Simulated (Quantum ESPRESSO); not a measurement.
# Band extrema and thermoelectric coefficients of MgS, part 6 of 7

Wanted: the gap, valleys, effective masses and constant-relaxation-time transport of MgS.

Quantum ESPRESSO 7.5; DFT LDA, scalar-relativistic, plane waves, GBRV ultrasoft pseudopotentials.

So far. Step 4 (Ground state): At this level the gap is 3.35 eV on the k-mesh of the self-consistent run, which can miss the band edges. Step 6 (Bands along a path): On this path the gap is direct, 3.35 eV, with the valence top at Γ and the conduction bottom at Γ. The relaxed cell has a = 3.984, c = 6.356 Å (conventional setting).

**9. Effective masses**

The curvature is taken from levels at small steps around each extremum, in 13 directions and at two step lengths.

bands.in

```
 &control
  verbosity = 'high'
    calculation='bands',
    prefix='x',
    outdir='./tmp',
    pseudo_dir='./pseudo',
 /
 &system
  nbnd = 26
    ibrav=0,
    nat=4,
    ntyp=2,
    ecutwfc=45.0,
    ecutrho=270.0,
    occupations='fixed',
 /
 &electrons
  diago_full_acc = .true.
  diago_thr_init = 1.0d-9
    conv_thr=1.0d-12,
    mixing_beta=0.7,
    electron_maxstep=100,
 /
ATOMIC_SPECIES
 Mg     24.3050  Mg.upf
 S      32.0600  S.upf
CELL_PARAMETERS angstrom
     3.984064570    0.000000000    0.000000000
    -1.992032285    3.450301127    0.000000000
     0.000000000    0.000000000    6.356290860
ATOMIC_POSITIONS crystal
 Mg     0.666666667   0.333333333   0.496539184
 Mg     0.333333333   0.666666667   0.996539184
 S      0.333333333   0.666666667   0.378459815
 S      0.666666667   0.333333333   0.878459816
K_POINTS crystal
 159
   0.000000000  0.000000000  0.000000000 1
   0.005072669 -0.002536334  0.000000000 1
   0.000000000  0.004393060  0.000000000 1
   0.000000000  0.000000000  0.008093081 1
   0.003586918  0.001312903  0.000000000 1
   0.003586918 -0.004899822  0.000000000 1
   0.003586918 -0.001793459  0.005722672 1
   0.003586918 -0.001793459 -0.005722672 1
      [... 151 more points cut here ...]
```

The run is started by

```
$ OMP_NUM_THREADS=1 mpirun -n 4 pw.x -nk 4 -in bands.in > bands.out
```

Output:

```text
[banner, memory and clock lines left out]
Program PWSCF v.7.5

     Atomic positions and unit cell read from directory:
     ./tmp/x.save/

     Message from routine setup:
     using ibrav=0 with symmetry is DISCOURAGED, use correct ibrav instead

     G-vector sticks info

     bravais-lattice index     =            0
     lattice parameter (alat)  =       7.5288  a.u.
     unit-cell volume          =     589.6356 (a.u.)^3
     number of atoms/cell      =            4
     number of atomic types    =            2
     number of electrons       =        32.00
     number of Kohn-Sham states=           26
     kinetic-energy cutoff     =      45.0000  Ry
     charge density cutoff     =     270.0000  Ry
     Exchange-correlation=  SLA  PZ   NOGX NOGC
                           (   1   1   0   0   0   0   0)

     celldm(1)=   7.528791  celldm(2)=   0.000000  celldm(3)=   0.000000
     celldm(4)=   0.000000  celldm(5)=   0.000000  celldm(6)=   0.000000

     crystal axes: (cart. coord. in units of alat)
               a(1) = (   1.000000   0.000000   0.000000 )
               a(2) = (  -0.500000   0.866025   0.000000 )
               a(3) = (   0.000000   0.000000   1.595429 )

     reciprocal axes: (cart. coord. in units 2 pi/alat)
               b(1) = (  1.000000  0.577350 -0.000000 )
               b(2) = (  0.000000  1.154701  0.000000 )
               b(3) = (  0.000000 -0.000000  0.626791 )

     PseudoPot. # 1 for Mg read from file:
     ./pseudo/Mg.upf
     Pseudo is Ultrasoft, Zval = 10.0
     Using radial grid of  821 points,  7 beta functions with:
                l(1) =   0
                l(2) =   0
                l(3) =   0
                l(4) =   1
                l(5) =   1
                l(6) =   2
                l(7) =   2
     Q(r) pseudized with  8 coefficients,  rinner =    1.200   1.200   1.200
                                                       1.200   1.200

     PseudoPot. # 2 for S  read from file:
     ./pseudo/S.upf
     Pseudo is Ultrasoft + core correction, Zval =  6.0
     Using radial grid of  907 points,  6 beta functions with:
                l(1) =   0
                l(2) =   0
                l(3) =   1
                l(4) =   1
                l(5) =   2
                l(6) =   2
     Q(r) pseudized with  8 coefficients,  rinner =    1.300   1.300   1.300
                                                       1.300   1.300

     atomic species   valence    mass     pseudopotential
     Mg               10.00    24.30500     Mg( 1.00)
     S                 6.00    32.06000     S ( 1.00)

     12 Sym. Ops. (no inversion) found ( 6 have fractional translation)

   Cartesian axes

     site n.     atom                  positions (alat units)
         1        Mg     tau(   1) = (   0.5000000   0.2886751   0.7921929  )
         2        Mg     tau(   2) = (  -0.0000000   0.5773503   1.5899072  )
         3        S      tau(   3) = (  -0.0000000   0.5773503   0.6038056  )
         4        S      tau(   4) = (   0.5000000   0.2886751   1.4015200  )

   Crystallographic axes

     site n.     atom                  positions (cryst. coord.)
         1        Mg     tau(   1) = (  0.6666667  0.3333333  0.4965392  )
         2        Mg     tau(   2) = (  0.3333333  0.6666667  0.9965392  )
         3        S      tau(   3) = (  0.3333333  0.6666667  0.3784598  )
         4        S      tau(   4) = (  0.6666667  0.3333333  0.8784598  )

     number of k points=   159
                       cart. coord. in units 2pi/alat
        k(    1) = (   0.0000000   0.0000000   0.0000000), wk =   0.0125786
        k(    2) = (   0.0050727   0.0000000   0.0000000), wk =   0.0125786
        k(    3) = (   0.0000000   0.0050727   0.0000000), wk =   0.0125786
        k(    4) = (   0.0000000   0.0000000   0.0050727), wk =   0.0125786
        k(    5) = (   0.0035869   0.0035869   0.0000000), wk =   0.0125786
        k(    6) = (   0.0035869  -0.0035869   0.0000000), wk =   0.0125786
        [...]

                       cryst. coord.
        k(    1) = (   0.0000000   0.0000000   0.0000000), wk =   0.0125786
        k(    2) = (   0.0050727  -0.0025363   0.0000000), wk =   0.0125786
        k(    3) = (   0.0000000   0.0043931   0.0000000), wk =   0.0125786
        k(    4) = (   0.0000000   0.0000000   0.0080931), wk =   0.0125786
        k(    5) = (   0.0035869   0.0013129   0.0000000), wk =   0.0125786
        k(    6) = (   0.0035869  -0.0048998   0.0000000), wk =   0.0125786
        [...]

     Dense  grid:    44151 G-vectors     FFT dimensions: (  40,  40,  64)

     Smooth grid:    24045 G-vectors     FFT dimensions: (  36,  36,  54)

     Dynamical RAM for                 wfc:       1.19 MB

     Dynamical RAM for     wfc (w. buffer):       1.19 MB

     Dynamical RAM for           str. fact:       1.35 MB

     Dynamical RAM for           local pot:       0.00 MB

     Dynamical RAM for          nlocal pot:       3.39 MB

     Dynamical RAM for                qrad:       3.52 MB

     Dynamical RAM for          rho,v,vnew:       4.36 MB

     Dynamical RAM for           G-vectors:       2.71 MB

     Dynamical RAM for          h,s,v(r/c):       0.12 MB

     Dynamical RAM for          <psi|beta>:       0.03 MB

     Dynamical RAM for                 psi:       2.39 MB

     Dynamical RAM for                hpsi:       2.39 MB

     Dynamical RAM for                spsi:       2.39 MB

     Dynamical RAM for      wfcinit/wfcrot:       2.40 MB

     Dynamical RAM for           addusdens:      35.37 MB

     The potential is recalculated from file :
     ./tmp/x.save/charge-density

     Starting wfcs are   18 randomized atomic wfcs +    8 random wfcs

     Band Structure Calculation
     Davidson diagonalization with overlap

     Computing kpt #:     1  of    40 on this pool

     Computing kpt #:     2  of    40 on this pool

     Computing kpt #:     3  of    40 on this pool

     Computing kpt #:     4  of    40 on this pool

     Computing kpt #:     5  of    40 on this pool

     Computing kpt #:     6  of    40 on this pool

     Computing kpt #:     7  of    40 on this pool

     Computing kpt #:     8  of    40 on this pool

     Computing kpt #:     9  of    40 on this pool

     Computing kpt #:    10  of    40 on this pool

     Computing kpt #:    11  of    40 on this pool

     Computing kpt #:    12  of    40 on this pool

     Computing kpt #:    13  of    40 on this pool

     Computing kpt #:    14  of    40 on this pool

     Computing kpt #:    15  of    40 on this pool

     Computing kpt #:    16  of    40 on this pool

[...]
Computing kpt #:    33  of    40 on this pool

     Computing kpt #:    34  of    40 on this pool

     Computing kpt #:    35  of    40 on this pool

     Computing kpt #:    36  of    40 on this pool

     Computing kpt #:    37  of    40 on this pool

     Computing kpt #:    38  of    40 on this pool

     Computing kpt #:    39  of    40 on this pool

     Computing kpt #:    40  of    40 on this pool

     ethr =  1.00E-09,  avg # of iterations = 44.5

     End of band structure calculation

          k = 0.0000 0.0000 0.0000 (  2941 PWs)   bands (ev):

   -69.8542 -69.8540 -37.2977 -37.2942 -37.2929 -37.2929 -37.2922 -37.2922
    -8.2787  -7.4652  -0.1944   2.6467   2.6467   3.0877   3.0877   3.2325
     6.5810   7.7964  10.5917  10.5917  11.3455  11.6515  11.6515  12.3298
    12.4076  12.4076

          k = 0.0051 0.0000 0.0000 (  2953 PWs)   bands (ev):

   -69.8542 -69.8540 -37.2977 -37.2942 -37.2929 -37.2929 -37.2922 -37.2922
    -8.2786  -7.4651  -0.1942   2.6459   2.6465   3.0869   3.0877   3.2324
     6.5820   7.7972  10.5909  10.5922  11.3459  11.6506  11.6520  12.3290
    12.4060  12.4069

          k = 0.0000 0.0051 0.0000 (  2949 PWs)   bands (ev):

   -69.8542 -69.8540 -37.2977 -37.2942 -37.2929 -37.2929 -37.2922 -37.2922
    -8.2786  -7.4651  -0.1942   2.6459   2.6465   3.0869   3.0877   3.2324
     6.5820   7.7972  10.5909  10.5922  11.3459  11.6506  11.6520  12.3290
    12.4060  12.4069

          k = 0.0000 0.0000 0.0051 (  2953 PWs)   bands (ev):

   -69.8542 -69.8540 -37.2977 -37.2942 -37.2929 -37.2929 -37.2922 -37.2922
    -8.2785  -7.4653  -0.1940   2.6467   2.6467   3.0876   3.0876   3.2315
     6.5820   7.7966  10.5916  10.5916  11.3449  11.6509  11.6509  12.3290
    12.4083  12.4083

     [... levels at further points cut ...]
          k = 0.0110-0.0110-0.0110 (  2953 PWs)   bands (ev):

   -69.8542 -69.8540 -37.2977 -37.2942 -37.2929 -37.2929 -37.2922 -37.2922
    -8.2771  -7.4654  -0.1909   2.6403   2.6452   3.0794   3.0870   3.2272
     6.5947   7.8048  10.5832  10.5955  11.3470  11.6410  11.6533  12.3181
    12.3974  12.4053

     XML data file, pseudopotentials, collected wavefunctions
```

Run time: 53 s. Hardware: 4 MPI ranks of Arm Neoverse V1, shared host; peak memory 0.09 GiB; 3.5 min of CPU time.

This step gave:

| Item | Value |
| --- | --- |
| gap | 3.349 eV |
| least direct gap at the extrema | 3.349 eV |

Principal masses from central differences at 0.008 and 0.03 1/Å; none where several bands meet, where no mass tensor could be fitted or where the gap at the point is too small for a parabola; 0.04 and 0.08 1/Å away from Γ, extrapolated to zero step, since the plane-wave count jumps with k. Band extrema:

```
      band          point  k1   k2      k3  valleys in the zone  degeneracy  E - E_VBM (eV)  direct gap there (eV)  m1 (m_e)  m2 (m_e)  m3 (m_e)  DOS mass of one valley (m_e)  conductivity mass (m_e)  non-parabolicity (1/eV)
conduction              Γ   0    0       0                    1           1           3.349                  3.349     0.244     0.253     0.253                          0.25                     0.25                        -
conduction  (0,-0.5,0.34)   0  0.5  0.3412                    6           1           4.222                  4.905     0.353      0.39     0.971                         0.511                    0.467                        -
   valence              Γ   0    0       0                    1           1               0                  3.349      0.24      3.46      3.46                          1.42                    0.632                        -
```

Cartesian directions of the cell. Directional masses, by row:

```
      band          point  branch from the edge  offset from the edge (eV)  m along 100 (m_e)  m along 010 (m_e)  m along 001 (m_e)  m along 110 (m_e)  m along 101 (m_e)  m along 011 (m_e)  m along 111 (m_e)
conduction              Γ                     1                          0              0.253              0.253              0.244              0.253              0.248              0.248               0.25
conduction  (0,-0.5,0.34)                     1                          0               0.39              0.971              0.353              0.556              0.371              0.518              0.467
   valence              Γ                     1                          0               3.26               3.26              0.239               3.26              0.446              0.446              0.647
```

The refined gap is 3.349 eV, within a few meV of the value on the ground-state mesh.

[end of part 6 of 7]

[Launcher and loader lines and one remark on files are left out of these logs.]

[Logs are printed without paths, hosts, clocks, repeated set-up lines and the standing remarks that a program may print on its own settings, such as how far it seeks lower states.]

[Hosts, paths, dates, database ids (printed as entryN), source tags and the programs' standing remarks are cut or masked in the printed files.]
